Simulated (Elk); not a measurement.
An input for Elk 11.2.3 (patched build) (CaF2 (Fluorite)):

```
tasks
  185
  186
  187

xctype
  20

rgkmax
  8.5

gmaxvr
  18.0

lmaxapw
  10

lmaxo
  8

nxlo
  2

lorbcnd
  .true.

autolinengy
  .true.

tshift
  .false.

ngridk
  4 4 4

vkloff
  0.05 0.15 0.25

nempty
  10

swidth
  0.00551

scissor
  0.12372

gmaxrf
  2.5

wplot
  398 100 0
  0.0 0.7320

optcomp
  1 1
  2 2
  3 3

nvbse
  4

ncbse
  4

bsefull
  .true.

sppath
  './'

avec
  0.0000000000 5.1608420464 5.1608420464
  5.1608420464 0.0000000000 5.1608420464
  5.1608420464 5.1608420464 -0.0000000000

atoms
  2
  'Ca.in'
  1
  0.0000000000 0.0000000000 0.0000000000
  'F.in'
  2
  0.2500000000 0.2500000000 0.2500000000
  0.7500000000 0.7500000000 0.7500000000
```

```sh
OMP_NUM_THREADS=4 elk > log
```

Question: How long will it take on 4 threads of Arm Neoverse V1, shared host, and how much memory?

It took 2.4 min; on shared hardware allow 73 s to 4.9 min. Peak host memory was 0.24 GiB.

The kernel grows as the square of the matrix size, and full diagonalisation as its cube.

[Paths, hosts, dates, memory and timing lines, banners, echoed tables and standing remarks are left out of the program output.]

[Logs are printed without paths, hosts, clocks, repeated set-up lines and the standing remarks that a program may print on its own settings, such as how far it seeks lower states.]

[Runs of the session that timed out or met a known fault of the program may be left out.]

[Hosts, paths, dates, database ids (printed as entryN), source tags and the programs' standing remarks are cut or masked in the printed files.]
